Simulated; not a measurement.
# Lattice dynamics of KCl (Pm-3m), part 2 of 3

How does KCl (Pm-3m) vibrate, and is this structure a minimum?

DFT LDA, scalar-relativistic, plane waves, PAW; PAW set soft_1.

So far. Step 4 (Relaxing to small forces for the phonons): The forces vanish by symmetry and the pressure is -0.005 GPa, within the tolerances set. The cell now holds 24.04 Å³/atom. The relaxed cell has a = 3.636 Å (conventional setting).

## (5) Modes at Γ

The zone centre comes first: it holds the modes that light can see, as far as symmetry allows. The response to a homogeneous field gives the Born charges and the dielectric tensor.

File input.yaml:

```yaml
crystal:
  lattice:
    - [3.6364136643, 0.0, 0.0]
    - [0.0, 3.6364136643, 0.0]
    - [0.0, 0.0, 3.6364136643]
  atoms:
    - { symbol: K, position: [0.0, 0.0, 0.0] }
    - { symbol: Cl, position: [0.5, 0.5, 0.5] }
kpoints:
  mp_grid: { grid: [8, 8, 8] }
hamiltonian:
  xc: lda
  pseudopotentials: { kind: paw, paw: { folder: soft_1 }, xc_functional: pbe }
scf:
  occupations: { method: fixed }
output:
  eigenvalues: true
phonons:
  method: dfpt
  dielectric: true
  rigid_motions: translations
```

Started as:

```sh
dft run input.yaml --threads 4 --pin off --max-ram 10240MiB --backend cpu --events-out ev --progress --plain --runs-dir out
```

Numbers of over 12 decimals in the logs are rounded to 6 here.

The program printed:

```text
[...]
Crystal: 2 atoms, lattice volume = 48.086 Å³
Basis set: ecut = 420 eV, 925 PW (Γ), exchange–correlation on 50×50×50 points (8 copies of the dense FFT grid, shifted against one another)
Bands: 12, of which v1, the nominal top of the filled ones, is band 8 counted from 1 (7 counted from 0)
Symmetry: 48 space group operations
k-points: 75 of 512 (irreducible under 8 space group operations, time reversal used)
[...]
SCF iter   1: F=—  HF=-2545.102673 eV  |F-HF|=—  |Δ(HF+E_count)|=         —  Δρ=5.20e-2  dr2=2.11e0  ethr=3.10e-3  ⟨swp⟩=4.2  Hψ=4992  notcnv=0  defer=72
[...]
SCF iter   8: F=-2544.232320 eV  HF=-2544.232320 eV  |F-HF|=2.00e-11  |Δ(HF+E_count)|=   1.58e-9  Δρ=2.07e-7  dr2=2.63e-11  ethr=1.00e-12  ⟨swp⟩=7.7  Hψ=6937  notcnv=0
SCF 1 converged in 8 iterations: F = -2544.232320 eV  dr2 = 2.63e-11
[...]
DFPT response loops at Γ: preconditioner auto → none (the input reference at scf.mixing.eps_inf says where Resta's filter doesn't serve); β = 0.50; Broyden in place of MSR1
── the response to a field inside a basis, on 8×8×8 k-points: an SCF that follows is theirs, and a resumed run solves both again ──
Bands: 9, of which v1, the nominal top of the filled ones, is band 8 counted from 1 (7 counted from 0)
k-points: 20 of 512
[...]
Eigensolver: Dense (20 Hₖ)
SCF iter   1: F=—  HF=-2544.231473 eV  |F-HF|=—  |Δ(HF+E_count)|=         —  Δρ=8.41e-5  dr2=4.59e-7  ethr=1.00e-1
[...]
SCF iter   3: F=-2544.231473 eV  HF=-2544.231473 eV  |F-HF|=4.26e-9  |Δ(HF+E_count)|=   7.43e-8  Δρ=3.34e-6  dr2=5.36e-9  ethr=6.76e-10
SCF 1 converged in 3 iterations: F = -2544.231473 eV  dr2 = 5.36e-9
[...]
SCF converged after 8 iterations
Free energy (F): -2544.232320 eV
[...]
Internal energy: -2544.232320 eV  (E = F + TS)
E sigma→0 (E₀):  -2544.232320 eV
Fermi energy:    3.279781 eV
[...]
--- Band table (eV; the first three rows and the last of 75) ---
  k-point 0: bands = [... 4 lower, -7.7641, 3.0414, 3.0414, 3.0414, 8.4008, 9.3085, 9.3085, 14.0882]
  k-point 1: bands = [... 4 lower, -7.7415, 2.6384, 3.0316, 3.0316, 8.8247, 9.4550, 9.7431, 14.0278]
  k-point 2: bands = [... 4 lower, -7.6768, 1.8462, 3.0067, 3.0067, 9.7503, 9.8798, 10.8160, 13.9515]
  k-point 74: bands = [... 4 lower, -8.0492, 1.4694, 1.4694, 1.4694, 12.2129, 12.2129, 12.2129, 13.6596]
--- Phonons (Γ-DFPT): 2 representative perturbations + reference, on 75 of 512 k-points (Σ response iterations 6) ---
  k mesh reduced under 8 symmetry operations, with k and −k counted as one. Each operation leaves every solved perturbation unchanged. A smaller set is not considered because the run solves the response to a homogeneous field
  ASR residual: 2.214e-4 → 0.000e0 eV/Å²; symmetrization residual: 5.662e-7 eV/Å²
  ASR residual per site (eV/Å²): 1.76e-4 2.21e-4
  Γ frequencies (cm⁻¹): 0.00 0.00 0.00 136.06 136.06 136.06
  ε∞ (high-frequency dielectric tensor):
        2.824987    -0.000000     0.000000
       -0.000000     2.824987     0.000000
        0.000000     0.000000     2.824987
  ε⁰ (static dielectric tensor: ions relaxed, cell fixed):
        6.991246     0.000000     0.000000
        0.000000     6.991246     0.000000
        0.000000     0.000000     6.991246
  ε⁰ − ε∞ (ionic part):
        4.166258     0.000000     0.000000
        0.000000     4.166258     0.000000
        0.000000     0.000000     4.166258
  softest optical mode at Γ: 136.06 cm⁻¹; the repairs (sum rule, projections) moved no ω² at Γ by more than (1.31 cm⁻¹)²
  Born effective charges Z* (e; rows j = field, columns β = displacement):
    site 0:
         1.18380    0.00000    0.00000
         0.00000    1.18380    0.00000
         0.00000    0.00000    1.18380
    site 1:
        -1.18380   -0.00000    0.00000
        -0.00000   -1.18380    0.00000
         0.00000    0.00000   -1.18380
  Z* charge neutrality: 2.904e-4 e pre-enforcement
  solved inside a basis spanned on kpoints, on 8×8×8 k-points, its susceptibility summed on 12×12×12: ε∞ is read to err by 5.7e-3, Z* by 9.5e-3 e (field_mesh: kpoints solves on kpoints); Z* is corrected for what the basis lacks
  optical modes at Γ without the LO–TO term, one row a degenerate level:
      ω (cm⁻¹)  modes    IR ((D/Å)²/amu)
        136.06      3             5.2168
  optical modes at Γ + LO–TO along q̂ = [1.0000, 0.0000, 0.0000]:
      ω (cm⁻¹)  modes    IR ((D/Å)²/amu)
        136.06      2             3.4778
        214.05      1             1.7389
  optical modes at Γ + LO–TO along q̂ = [0.0000, 1.0000, 0.0000]:
      ω (cm⁻¹)  modes    IR ((D/Å)²/amu)
        136.06      2             3.4778
        214.05      1             1.7389
  optical modes at Γ + LO–TO along q̂ = [0.0000, 0.0000, 1.0000]:
      ω (cm⁻¹)  modes    IR ((D/Å)²/amu)
        136.06      2             3.4778
        214.05      1             1.7389
```

The job ended after 7.3 s (4 threads of Arm Neoverse V2, shared host; peak memory 0.43 GiB; 25 s of CPU time).

Numbers from this step:

```yaml
sum_rule_residual_before_enforcement: 2.21e-4 eV/Å²
miss_of_the_charge_sum_rule: 2.90e-4 e
estimated_error_of_the_dielectric_tensor: 0.005667
estimated_error_of_the_born_charges: 0.009542 e
point_group: m-3m
highest_optical_mode_at_the_zone_centre_no_lo_to_term: 136.1 cm⁻¹
lowest_optical_zone_centre_mode: 136.1 cm⁻¹
mean_high_frequency_dielectric_constant: 2.825
largest_born_charge_third_of_the_trace: 1.184 e
mean_static_dielectric_constant: 6.991
top_of_the_zone_centre_spectrum_with_the_field: 214.1 cm⁻¹
```

Without the LO-TO term. Patterns of degenerate modes are one choice out of their space. Modes at Γ, with each element's share of the kinetic energy:

| mode | frequency (cm⁻¹) | symmetry | K % | Cl % |
| --- | --- | --- | --- | --- |
| 1 | 0.0 | acoustic | 52 | 48 |
| 2 | 0.0 | acoustic | 52 | 48 |
| 3 | 0.0 | acoustic | 52 | 48 |
| 4 | 136.1 | T1u | 48 | 52 |
| 5 | 136.1 | T1u | 48 | 52 |
| 6 | 136.1 | T1u | 48 | 52 |

Displacements in mode 6 (136.1 cm⁻¹), the largest set to 1:
```
K1   0.00 -0.91 -0.03
Cl2  0.00  1.00  0.03
```

Optical modes at the zone centre, without and with the macroscopic field of the longitudinal modes; each column is sorted by frequency, so a row need not hold one and the same mode. Modes with and without the field, by row:

| rank among optical modes | no field (cm⁻¹) | q along (1, 0, 0) (cm⁻¹) |
| --- | --- | --- |
| 1 | 136.1 | 136.1 |
| 2 | 136.1 | 136.1 |
| 3 | 136.1 | 214.1 |

Born charge (rows field, columns displacement) (e), principal values of the symmetric part by kind of site:

```
atom  atoms with these values    low  middle   high   mean
  K1                        1   1.18    1.18   1.18   1.18
 Cl2                        1  -1.18   -1.18  -1.18  -1.18
```

In full for Cl2:

```
-1.18  0.00  0.00
 0.00 -1.18  0.00
 0.00  0.00 -1.18
```

High-frequency dielectric tensor:

```
2.83 0.00 0.00
0.00 2.83 0.00
0.00 0.00 2.83
```

Static dielectric tensor (ions relaxed, fixed cell):

```
6.99 0.00 0.00
0.00 6.99 0.00
0.00 0.00 6.99
```

Transverse modes. Infrared lines, with heights relative to the strongest:

| position (cm⁻¹) | label | relative intensity |
| --- | --- | --- |
| 136 | T1u | 100 |

Before it was imposed, the acoustic sum rule was missed by 2.2e-4 eV/Å² and the charge sum rule by 2.9e-4 e. Small misses are needed for a sound result but don't prove that mesh and cutoff are converged. The lowest optical mode is real, 136 cm⁻¹.

## (6) Phonons on a q mesh

Stability and thermal properties need the whole zone. Linear response on a 4×4×4 q mesh gives force constants as far as a supercell of that size would, and the tensors from the zone-centre run are typed in so that the long-range dipole term is interpolated apart.

input.yaml, the sections that differ from step 5:

```yaml
phonons:
  method: dfpt
  qmesh: [4, 4, 4]
  temperatures: { t_max: 1000, t_step: 50 }
  qpath:
    path:
      - [[0.0, 0.0, 0.0], [0.0, 0.5, 0.0], [0.5, 0.5, 0.0], [0.0, 0.0, 0.0], [0.5, 0.5, 0.5], [0.0, 0.5, 0.0]]
      - [[0.5, 0.5, 0.5], [0.5, 0.5, 0.0]]
    npoints: 10
  non_analytic_term:
    high_frequency_dielectric_tensor: [[2.825, 0.0, 0.0], [0.0, 2.825, 0.0], [0.0, 0.0, 2.825]]
    born_effective_charges:
      - { species: K, tensor: [[1.1838, 0.0, 0.0], [0.0, 1.1838, 0.0], [0.0, 0.0, 1.1838]] }
      - { species: Cl, tensor: [[-1.1838, 0.0, 0.0], [0.0, -1.1838, 0.0], [0.0, 0.0, -1.1838]] }
    source: "zone-centre run at this cell"
# crystal, kpoints, hamiltonian, scf, output: as in step 5
```

The program printed:

```text
[...]
Crystal: 2 atoms, lattice volume = 48.086 Å³
Basis set: ecut = 420 eV, 925 PW (Γ), exchange–correlation on 50×50×50 points (8 copies of the dense FFT grid, shifted against one another)
Bands: 12, of which v1, the nominal top of the filled ones, is band 8 counted from 1 (7 counted from 0)
Symmetry: 48 space group operations
k-points: 35 of 512
[...]
SCF iter   1: F=—  HF=-2545.102696 eV  |F-HF|=—  |Δ(HF+E_count)|=         —  Δρ=5.19e-2  dr2=2.10e0  ethr=3.10e-3  ⟨swp⟩=4.2  Hψ=2327  notcnv=0  defer=34
[...]
SCF iter   9: F=-2544.232320 eV  HF=-2544.232320 eV  |F-HF|=4.55e-13  |Δ(HF+E_count)|=  6.82e-12  Δρ=1.54e-8  dr2=8.93e-14  ethr=1.00e-12  ⟨swp⟩=7.9  Hψ=2728  notcnv=0
SCF 1 converged in 9 iterations: F = -2544.232320 eV  dr2 = 8.93e-14
[...]
NSCF: frozen V_eff on 35 k-points
[...]
DFPT response loops at q = (0, 0, 0) (fractional): preconditioner auto → none (the input reference at scf.mixing.eps_inf says where Resta's filter doesn't serve); β = 0.50; Broyden in place of MSR1
[...]
SCF converged after 9 iterations
Free energy (F): -2544.232320 eV
[...]
Internal energy: -2544.232320 eV  (E = F + TS)
E sigma→0 (E₀):  -2544.232320 eV
Fermi energy:    3.279776 eV
[...]
--- Band table (eV; the first three rows and the last of 35) ---
  k-point 0: bands = [... 4 lower, -7.7641, 3.0414, 3.0414, 3.0414, 8.4008, 9.3085, 9.3085, 14.0882]
  k-point 1: bands = [... 4 lower, -7.7415, 2.6384, 3.0316, 3.0316, 8.8247, 9.4550, 9.7431, 14.0278]
  k-point 2: bands = [... 4 lower, -7.6768, 1.8462, 3.0067, 3.0067, 9.7503, 9.8798, 10.8160, 13.9515]
  k-point 34: bands = [... 4 lower, -8.0492, 1.4694, 1.4694, 1.4694, 12.2129, 12.2129, 12.2129, 13.6596]
--- Phonons (Γ-DFPT): 2 representative perturbations + reference (Σ response iterations 6) ---
  ASR residual: 1.347e-5 → 0.000e0 eV/Å²; symmetrization residual: 9.123e-7 eV/Å²
  ASR residual per site (eV/Å²): 1.35e-5 3.46e-6
  Γ frequencies (cm⁻¹): 0.00 0.00 0.00 136.06 136.06 136.06
--- Phonons (arbitrary-q DFPT): 10 irreducible q on the 4×4×4 mesh ---
  q = [0.0000, 0.0000, 0.0000] (star 1, of the zone-centre solve; hermiticity 1.44e-6, symmetrization 4.94e-13): 0.00 0.00 0.00 136.06 136.06 136.06
  q = [0.0000, 0.0000, 0.2500] (star 6, 4 solved perturbations in 640 linear systems a pass and spin channel, the states on 200 of 512 k-point pairs; hermiticity 5.10e-7, symmetrization 2.82e-13): 47.72 47.72 104.95 124.12 124.12 206.63
[...]
q = [0.0000, 0.2500, -0.5000] (star 12, 6 solved perturbations on 200 of 512 k-point pairs; hermiticity 2.06e-6, symmetrization 7.87e-14): 83.59 90.92 108.52 127.93 155.83 170.55
[...]
sum rule: each row above includes the acoustic sum rule's correction from the zone centre's row sums; it moved no ω² by more than (0.31 cm⁻¹)²
  mesh force constants: q→R imaginary residual 1.49e-18; ASR residual 1.347e-5 → 0.000e0 eV/Å²; symmetrization residual 1.332e-15 eV/Å²
  interpolated dispersion: 63 rows × 6 modes
  density of states and harmonic sums: on the 20×20×20 q-mesh, interpolated from the force constants of a 4×4×4 supercell (with the dipole–dipole term of supplied tensors)
  largest difference from the sums on the solved wave vectors: F 1.12e-2 eV, S 1.52e-5 and C_V 4.00e-6 eV/K
  zero-point energy: 0.045888 eV/cell   skipped modes (ω ≤ 0): 3   left out of the sums: 6.25e-5 of the cell's modes: C_V's classical limit lies that fraction below 3 k_B per atom; for a crystal, a wire or a layer, F and S can be off by more, and a phonons.interpolated_qmesh denser along its periods is the remedy for the sampling
```

The job ended after 67 s (4 threads; peak memory 0.67 GiB; 4.3 min of CPU time).

This step gave:

```yaml
sum_rule_residual_before_enforcement: 1.35e-5 eV/Å²
lowest_frequency_on_the_path: 0 cm⁻¹
highest_frequency_on_the_path_or_at_a_solved_wavevector: 214 cm⁻¹
mean_frequency: 123.4 cm⁻¹
debye_temperature_second_moment: 238 K
logarithmic_mean_frequency: 117.8 cm⁻¹
lowest_mode_on_the_q_mesh_acoustic_modes_at_gamma_apart: 47.72 cm⁻¹
zero_point_energy_per_atom: 22.94 meV
heat_capacity_at_300_k: 24.18 J/(mol atoms K)
vibrational_entropy_at_300_k: 39.58 J/(mol atoms K)
```

Frequencies (cm⁻¹) solved at each irreducible wavevector; negative means imaginary. Frequencies by wavevector, by row:

```
q in reciprocal lattice units  star  mode 1  mode 2  mode 3  mode 4  mode 5  mode 6
                        0 0 0     1       0       0       0   136.1   136.1   136.1
                     0 0 0.25     6    47.7    47.7     105   124.1   124.1   206.6
                     0 0 -0.5     3      87      87    96.3    96.3   171.8   177.6
                  0 0.25 0.25    12    59.8    86.3   113.6   122.3   153.7     175
                  0 0.25 -0.5    12    83.6    90.9   108.5   127.9   155.8   170.6
                  0 -0.5 -0.5     3    80.1    84.9   116.2   116.2   169.1   169.1
               0.25 0.25 0.25     8      95      95   125.4   144.8   144.8   154.8
               0.25 0.25 -0.5    12   106.6   109.3   122.9   130.1   147.9   164.7
               0.25 -0.5 -0.5     6   107.8   121.1   121.1     128   162.4   162.4
               -0.5 -0.5 -0.5     1   128.4   128.4   128.4   153.1   153.1   153.1
```

Interpolated from a 4×4×4 q mesh, with the LO-TO term (at Γ the limit along the path; where Γ stands inside the path, tables give the limit on arrival). The phonon branches at the labelled points (cm⁻¹):

| point | branch 1 | branch 2 | branch 3 | branch 4 | branch 5 | branch 6 |
| --- | --- | --- | --- | --- | --- | --- |
| Γ | 0 | 0 | 0 | 136 | 136 | 214 |
| halfway | 48 | 48 | 105 | 124 | 124 | 207 |
| X | 87 | 87 | 96 | 96 | 172 | 178 |
| halfway | 84 | 91 | 108 | 128 | 156 | 171 |
| M | 80 | 85 | 116 | 116 | 169 | 169 |
| halfway | 60 | 86 | 114 | 122 | 154 | 175 |
| Γ | 0 | 0 | 0 | 136 | 136 | 214 |
| halfway | 95 | 95 | 125 | 145 | 145 | 155 |
| R | 128 | 128 | 128 | 153 | 153 | 153 |
| halfway | 107 | 109 | 123 | 130 | 148 | 165 |
| X | 87 | 87 | 96 | 96 | 172 | 178 |
| jump to R | 128 | 128 | 128 | 153 | 153 | 153 |
| halfway | 108 | 121 | 121 | 128 | 162 | 162 |
| M | 80 | 85 | 116 | 116 | 169 | 169 |

The phonon branches as a text plot (rows in cm⁻¹):

```
    210 |****                   ****
    201 |    **                *    *
    192 |                     *
    183 |      *                     **
    174 |       ****         *         *              ****
    165 |      *  * *********                      *** *     ****
    156 |          **     ****          *  ********   *   ***
    147 |                     **        ****     *****     *
    138 |**   *           ***   ********           *        *
    129 |  *        *    *     **       ***  *****  *     *  *
    120 |   **     * ****    **            **    *****     ******
    111 |     *   * *** **   *         *           ** *     **
    103 |   *  * * *      *** *          **         ** **     *
     94 |       ****     ****        ** *             ** *    **
     85 |      **********    * *                        **     **
     76 |              ****   *        *
     67 |  *  *            **       ***
     58 |    *               * **
     49 | * *                 *
     40 |                      **   *
     31 |  *                    ** *
     22 |**                      * *
     13 |*                       *
      4 |                         *
         Γ      X      M          Γ            R        X|R     M
```

Tetrahedra on a 20×20×20 mesh, mean over bins of 2 cm-1. Interpolated from a 4×4×4 q mesh. Table of phonon density of states by wavenumber; read off at these points:

```csv
wavenumber (cm⁻¹),phonon density of states (1/cm⁻¹/cell)
1.0,0
7.0,7.0e-5
13.0,3.4e-4
19.0,7.6e-4
25.0,0.0016
29.0,0.00219
35.0,0.00325
41.0,0.00467
47.0,0.00648
53.0,0.00876
59.0,0.0115
65.0,0.0152
71.0,0.0203
77.0,0.0282
81.0,0.0434
87.0,0.0424
93.0,0.0440
99.0,0.0513
105.0,0.0561
111.0,0.0658
115.0,0.0734
117.0,0.0688
123.0,0.103
129.0,0.0708
135.0,0.0587
139.0,0.0343
145.0,0.0345
151.0,0.0472
155.0,0.0625
157.0,0.0566
163.0,0.0576
167.0,0.0653
169.0,0.0463
175.0,0.0193
181.0,0.0135
187.0,0.0101
191.0,0.00873
197.0,0.00692
203.0,0.00526
209.0,0.00339
215.0,0
```

The partial phonon density of states has structure finer than the step of the table below, so its rows give means over 5 cm⁻¹, whole bins alone (the curve runs from -10 to 230 cm⁻¹). Peaks (cm⁻¹: height): Cl 121.3: 0.0363, 166.6: 0.048; K 86.6: 0.0327, 101.7: 0.0340, 122.8: 0.0457, 133.4: 0.0376, 148.5: 0.0211.

Phonopy on the run's constants, 15x15x15 mesh, Gaussian sigma 2.0 cm-1. Interpolated from a 4×4×4 q mesh. Partial phonon density of states against wavenumber; means over each step; values in 1/cm⁻¹/cell:

```csv
wavenumber (cm⁻¹),Cl,K
-5,9.0e-6,9.0e-6
0,6.6e-5,6.9e-5
5,1.3e-5,1.3e-5
10,1.5e-4,1.6e-4
15,3.2e-4,3.5e-4
20,2.4e-4,2.7e-4
25,8.2e-4,9.2e-4
30,0.00113,0.00128
35,0.00169,0.00195
40,0.00235,0.00275
45,0.00246,0.00296
50,0.00330,0.00410
55,0.00394,0.00507
60,0.00565,0.00745
65,0.00671,0.00942
70,0.00756,0.0116
75,0.00928,0.0167
80,0.00980,0.0253
85,0.0107,0.0311
90,0.0151,0.0302
95,0.0182,0.0277
100,0.0203,0.0317
105,0.0241,0.0297
110,0.0264,0.0388
115,0.0281,0.0402
120,0.0347,0.0426
125,0.0314,0.0427
130,0.0323,0.0347
135,0.0283,0.0320
140,0.0192,0.0136
145,0.0221,0.0138
150,0.0301,0.0198
155,0.0372,0.0173
160,0.0403,0.0148
165,0.0456,0.0142
170,0.0310,0.00764
175,0.0150,0.00450
180,0.0104,0.00484
185,0.00628,0.00392
190,0.00542,0.00390
195,0.00429,0.00340
200,0.00323,0.00270
205,0.00261,0.00227
210,0.00151,0.00135
215,3.4e-4,3.1e-4
220,7.8e-6,7.4e-6
225,0,0
```

Second derivatives of the energy by pair, one row for each kind of neighbour of each atom listed. Each entry sums the pair over the periodic images of the supercell that the q mesh stands for, and in a polar crystal it holds the long-range dipole part too. Force constants by pair, by row:

```csv
atom,neighbour,distance (Å),third of the trace (eV/Å²),along the pair's line (eV/Å²)
K1,itself,0,2.054,–
K1,Cl,3.149,-0.2208,-0.3777
K1,K,3.636,-0.0343,-0.4461
K1,K,5.143,-0.0039,-0.1057
K1,Cl,6.03,0.008,0.0744
K1,K,6.298,-0.0231,-0.0822
K1,K,7.273,-1.00e-4,-0.0716
Cl2,itself,0,2.399,–
Cl2,K,3.149,-0.2208,-0.3777
Cl2,Cl,3.636,-0.102,-0.556
Cl2,Cl,5.143,-6.00e-4,-0.0831
Cl2,K,6.03,0.008,0.0744
Cl2,Cl,6.298,-0.0163,-0.073
Cl2,Cl,7.273,-0.0332,-0.1289
```

Harmonic thermodynamic functions per atom, from the density of states. Interpolated from a 4×4×4 q mesh. Thermodynamic functions, by row:

```
T (K)  F_vib (meV/atom)  S (J/mol-atom/K)  C_V (J/mol-atom/K)
    0             22.94                 0                   0
   50             22.28             4.597               10.15
  100             17.17             14.98               19.15
  200             -6.76             29.94               23.27
  300            -43.08             39.58               24.18
  400             -87.9             46.58               24.51
  500            -139.1             52.07               24.66
  600            -195.5             56.58               24.75
  700            -256.2             60.39                24.8
  800            -320.5             63.71               24.83
  900            -388.1             66.63               24.86
 1000            -458.5             69.25               24.87
```

Harmonic mean-square displacement, third of the trace. Interpolated from a 4×4×4 q mesh. Mean square displacements, by row:

| T (K) | K1 U_eq (Å²) | Cl2 U_eq (Å²) |
| --- | --- | --- |
| 0 | 0.00414 | 0.00402 |
| 100 | 0.00753 | 0.00686 |
| 300 | 0.01998 | 0.01773 |
| 600 | 0.03946 | 0.0349 |

Symmetry leaves 10 wavevectors to solve. The lowest mode among them, the acoustic zeros apart, lies at q = (0, 0, 0.25) and is real, 47.7 cm⁻¹.

(Continued in part 3 of 3.)

[Logs are printed without paths, hosts, clocks, repeated set-up lines and the standing remarks that a program may print on its own settings, such as how far it seeks lower states.]

[Hosts, paths, dates, database ids (printed as entryN), source tags and the programs' standing remarks are cut or masked in the printed files.]
